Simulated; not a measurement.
# Angle-resolved view of monolayer V2O5, part 3 of 3

Wanted: the bands by layer, the work function or ionisation potential, and valence spectra of monolayer V2O5.

DFT, PBEsol+U, plane-wave PAW, default files, scalar-relativistic.

So far, gap on the k-mesh (eV): step 2 (layer-resolved bands, DOS and potential) 2.56.

## Step 3: Constant-energy maps

Analysers record intensity over the zone at fixed energy, so the same weights are taken on a square grid of wave vectors.

input.yaml reads:

```yaml
crystal:
  lattice:
    - [6.2788534882, -0.00967929, 0.0]
    - [1.5930051214, 6.2152209328, 0.0]
    - [0.0, 0.0, 19.5947179511]
  atoms:
    - { symbol: O, position: [0.4684417508, 0.2914801259, 0.6150915256] }
    - { symbol: O, position: [0.1612882319, 0.8596286678, 0.5981675917] }
    - { symbol: O, position: [0.1179886743, 0.2898819657, 0.5352543216] }
    - { symbol: V, position: [0.4063158941, 0.2898430212, 0.5378126395], spin: 2.0 }
    - { symbol: V, position: [0.251324033, 0.8353726811, 0.5227915244], spin: 2.0 }
    - { symbol: O, position: [0.4634197366, 0.9845416777, 0.5113070124] }
    - { symbol: O, position: [0.3623476839, 0.563225766, 0.5062787817] }
    - { symbol: O, position: [0.7871519181, 0.6462220251, 0.4937212183] }
    - { symbol: O, position: [0.6860798654, 0.2249061134, 0.4886929876] }
    - { symbol: V, position: [0.898175569, 0.37407511, 0.4772084756], spin: 2.0 }
    - { symbol: V, position: [0.7431837079, 0.91960477, 0.4621873605], spin: 2.0 }
    - { symbol: O, position: [0.0315109277, 0.9195658254, 0.4647456784] }
    - { symbol: O, position: [-0.0117886299, 0.3498191234, 0.4018324083] }
    - { symbol: O, position: [0.6810578512, 0.9179676653, 0.3849084744] }
magnetization:
  spin_polarized: true
kpoints:
  mp_grid: { grid: [4, 4, 1] }
scf:
  occupations: { method: fermi_dirac, width: 0.02 }
  n_extra_bands: 17
hamiltonian:
  xc: pbesol
  pseudopotentials: { kind: paw }
  hubbard:
    projectors: ortho-atomic
    sites: [{ species: V, l: d, u_eff: 3.25 }]
output:
  forces: true
  write_potential: true
  volumetric_format: []
  eigenstates:
    kpoints:
      - [0.3624249, 0.2059033, 0.0]
      - [0.4262809, 0.2221042, 0.0]
      - [0.4901368, 0.2383051, 0.0]
      - [-0.4460072, 0.2545059, 0.0]
      - [-0.3821513, 0.2707068, 0.0]
      - [-0.3182953, 0.2869077, 0.0]
      # [... 213 more points ...]
      - [-0.0638559, -0.0162009, 0.0]
      - [0.0, 0.0, 0.0]
    e_range: [-3.0, 1.5]
    unfold:
      supercell_matrix: [[1, 0, 0], [0, 1, 0], [0, 0, 1]]
      layers:
        axis: 3
        edges: [0.180772, 0.433976, 0.452238, 0.547762, 0.56733, 0.819227]
```

Command:

```bash
$ dft run input.yaml --threads 8 --pin off --max-ram 20480MiB --backend cpu --events-out ev --progress --plain --runs-dir out
```

Numbers of over 12 decimals in the logs are rounded to 6 here.

Output:

```text
[...]
Crystal: 14 atoms, lattice volume = 764.975 Å³
Basis set: ecut = 420 eV, 14939 PW (Γ), exchange–correlation on 90×90×270 points (8 copies of the dense FFT grid, shifted against one another)
Bands: 73, of which v1, the nominal top of the filled ones, is band 56 counted from 1 (55 counted from 0)
Symmetry: 2 space group operations
[...]
k-points: 10 of 16
[...]
Starting moments: Σ|m| = 8 μB on 4 of 14 sites
[...]
SCF iter   1: F=—  HF=-17159.137839 eV  |F-HF|=—  |Δ(HF+E_count)|=         —  Δρ=8.47e-2 (↑8.47e-2 ↓5.28e-2)  dr2=1.11e2  dr2_m=1.06e1  M=0.000 μB ∫|m|=2.437 μB  β_m=0.30  ethr=3.10e-3  ⟨swp⟩=7.5  Hψ=5577  notcnv=0
[...]
SCF iter  26: F=-17141.659726 eV  HF=-17141.659726 eV  |F-HF|=7.64e-11  |Δ(HF+E_count)|=  8.37e-11  Δρ=1.06e-7 (↑8.79e-8 ↓1.06e-7)  dr2=8.25e-11  dr2_m=4.75e-11  M=0.000 μB ∫|m|=0.000 μB  ethr=1.00e-12  ⟨swp⟩=4.3  Hψ=6364  notcnv=0
SCF 1 converged in 26 iterations: F = -17141.659726 eV  dr2 = 8.25e-11
[...]
NSCF: frozen V_eff on 221 k-points
SCF converged after 26 iterations
Magnetization: 0.0000 μB (56.0000 up, 56.0000 down)
Absolute magnetization: 0.0000 μB (∫|ρ↑−ρ↓|, with the PAW one-centre terms)
[...]
Per-site moments (μB) at R_I (Å): [(-1.1602547636200839e-6, 0.645305), (1.9532243677653584e-6, 0.649846), (-2.914405635974275e-7, 0.728896), (6.950912807508341e-7, 0.645305), (-1.3365235608794575e-6, 0.649846), (3.8254551461931134e-7, 0.757163), (-3.301761756984835e-7, 0.719078), (-3.3017617576996995e-7, 0.719078), (3.8254551445666185e-7, 0.757163), (-1.3365235608077227e-6, 0.649846), (6.950912806300802e-7, 0.645305), (-2.914405637201904e-7, 0.728896), (1.953224367821107e-6, 0.649846), (-1.1602547636229928e-6, 0.645305)]
Free energy (F): -17141.659726 eV
[...]
Internal energy: -17141.659726 eV  (E = F + TS)
E sigma→0 (E₀):  -17141.659726 eV
Fermi energy:    -4.431343 eV
[...]
--- Forces (eV/Å), atoms counted from 1 ---
  atom   1  O      0.00016366     0.00084283     0.01079785
  atom   2  O      0.00044002     0.00043712     0.00524081
  atom   3  O      0.00801532    -0.00389414     0.00216849
  atom   4  V     -0.00641163    -0.00323630     0.01738091
  atom   5  V     -0.00178528     0.01126249     0.01821984
  atom   6  O      0.00952399     0.00854701     0.00202711
  atom   7  O      0.00085781    -0.01119410     0.00005707
  atom   8  O     -0.00085781     0.01119410    -0.00005707
  atom   9  O     -0.00952399    -0.00854701    -0.00202711
  atom  10  V      0.00178528    -0.01126249    -0.01821984
  atom  11  V      0.00641163     0.00323630    -0.01738091
  atom  12  O     -0.00801532     0.00389414    -0.00216849
  atom  13  O     -0.00044002    -0.00043712    -0.00524081
  atom  14  O     -0.00016366    -0.00084283    -0.01079785
  max |Σ_I F_I| component: 1.73e-18 eV/Å
--- Band table (eV; the first three rows and the last of 20) ---
  k-point 0 ↑: bands = [... 52 lower, -6.2364, -6.1205, -5.9479, -5.8536, -2.7974, -2.7841, -2.0010, -1.9682, ... 13 higher]
  k-point 1 ↑: bands = [... 52 lower, -6.3072, -6.0800, -5.8625, -5.8341, -2.8617, -2.7854, -2.1364, -1.9452, ... 13 higher]
  k-point 2 ↑: bands = [... 52 lower, -6.2718, -6.0509, -5.9199, -5.8235, -2.8874, -2.8275, -2.0831, -1.9168, ... 13 higher]
  k-point 9 ↓: bands = [... 52 lower, -6.2556, -6.0441, -5.9669, -5.7091, -3.1463, -3.1112, -2.2772, -2.0898, ... 13 higher]
Occupation matrices written to <dir>
```

Run time: 2.7 min. Hardware: 8 threads of Arm Neoverse V2, shared host; peak memory 14 GiB; 22 min of CPU time.

A(k, E = -0.30 eV), top over kx and ky. Zero: valence-band maximum; centre [0, 0, 0]; axes [1, 0, 0], [0, 1, 0].

Values in eV⁻¹, 12 rows by 16 columns, each cell a mean:
```
2.59 2.91 3.08 2.90 2.32 2.00 2.07 2.21 2.27 2.37 2.51 2.59 2.47 2.10 1.82 1.72
1.96 2.24 2.74 3.20 3.01 2.69 2.54 2.44 2.44 2.53 2.66 2.98 3.22 2.79 2.29 1.99
1.73 1.81 2.06 2.41 2.53 2.47 2.35 2.26 2.19 2.05 1.98 2.28 2.84 3.04 2.93 2.65
1.74 1.59 1.54 1.60 1.75 1.92 2.02 1.99 1.87 1.69 1.62 1.80 2.12 2.52 3.01 3.26
1.50 1.35 1.31 1.42 1.63 1.85 1.98 1.96 1.86 1.75 1.71 1.71 1.73 1.90 2.28 2.69
1.43 1.35 1.40 1.59 1.85 2.07 2.19 2.19 2.16 2.12 2.06 1.93 1.75 1.64 1.67 1.75
1.75 1.67 1.64 1.75 1.93 2.06 2.12 2.16 2.19 2.19 2.07 1.85 1.59 1.40 1.35 1.43
2.69 2.28 1.90 1.73 1.71 1.71 1.75 1.86 1.96 1.98 1.85 1.63 1.42 1.31 1.35 1.50
3.26 3.01 2.52 2.12 1.80 1.62 1.69 1.87 1.99 2.02 1.92 1.75 1.60 1.54 1.59 1.74
2.65 2.93 3.04 2.84 2.28 1.98 2.05 2.19 2.26 2.35 2.47 2.53 2.41 2.06 1.81 1.73
1.99 2.29 2.79 3.22 2.98 2.66 2.53 2.44 2.44 2.54 2.69 3.01 3.20 2.74 2.24 1.96
1.72 1.82 2.10 2.47 2.59 2.51 2.37 2.27 2.21 2.07 2.00 2.32 2.90 3.08 2.91 2.59
```
Columns: kx (Å⁻¹) from -0.639 to 0.639; rows upwards: ky (Å⁻¹) from -0.639 to 0.639.

A(k, E = -0.80 eV), top over kx and ky. Zero: valence-band maximum; centre [0, 0, 0]; axes [1, 0, 0], [0, 1, 0].

Ten even steps from '0' (1.56 eV⁻¹) to '9' (4.90 eV⁻¹):
```
898886567777876554210
356899777667777643100
113468876656678764210
001346777766778997543
002345778767765789887
123455677887743345799
234555566787631112357
334455444443310001235
322233221111110001245
554433210000011112455
554332210000012233455
554211110000012334455
542100011111122332223
532100013344444554433
753211136787665555432
997543347788776554321
788987567767877543200
345799877667777643100
012467876656678864311
001346777766777998653
012455678777765688898
```
Columns: kx (Å⁻¹) from -0.639 to 0.639; rows upwards: ky (Å⁻¹) from -0.639 to 0.639.

In the map at -0.30 eV the intensity peaks 0.69 Å⁻¹ from the map's centre (the map runs past the first zone), and 100 % of the points pass 30 % of that peak; the grid step of 0.06 Å⁻¹ is coarse against sharp contours.

## Step 4: What came out

- ionisation potential: 8.77 eV
- electron affinity (Kohn–Sham): 6.21 eV

What this shows: The valence top of monolayer V2O5 lies 8.77 eV below the vacuum and the lowest empty level 6.21 eV. At 21.2 eV the valence spectrum has its highest listed peaks within 10.8 eV at 0.7 eV (O 2p), 1.9 eV (O 2p), 2.8 eV (O 2p) and 3.7 eV (O 2p). At 1486.7 eV the valence spectrum has its highest listed peaks within 13 eV at 0.7 eV (O 2p), 2.0 eV (mixed, O 2p leading), 2.8 eV (mixed, O 2p leading) and 3.7 eV (mixed, O 2p leading), and the deeper O 2s line at 15.9 eV is higher still. The shell named is the one with most of the intensity, cross sections included, not always the one with most states there. In the main run, from 1486.7 eV towards hard X-rays the O 2s share grows by 14 points, as its cross section falls more slowly with photon energy than those of the shells it gains on. The structure comes from a computed Materials Project entry, not from a measurement. The in-plane lattice is the parent's, not this functional's own, and band edges are sensitive to such strain. The spectra rest on a 4×4×1 mesh, so closely spaced maxima can be ripples of the mesh. The affinity uses the Kohn–Sham gap, which is too small, so the true affinity is lower and the true ionisation potential usually higher.

[Logs are printed without paths, hosts, clocks, repeated set-up lines and the standing remarks that a program may print on its own settings, such as how far it seeks lower states.]

[Hosts, paths, dates, database ids (printed as entryN), source tags and the programs' standing remarks are cut or masked in the printed files.]

[Maps of the electrostatic potential energy from the program leave out the sawtooth potential of an applied field or a dipole correction, so their vacuum need not be flat; work functions include it.]
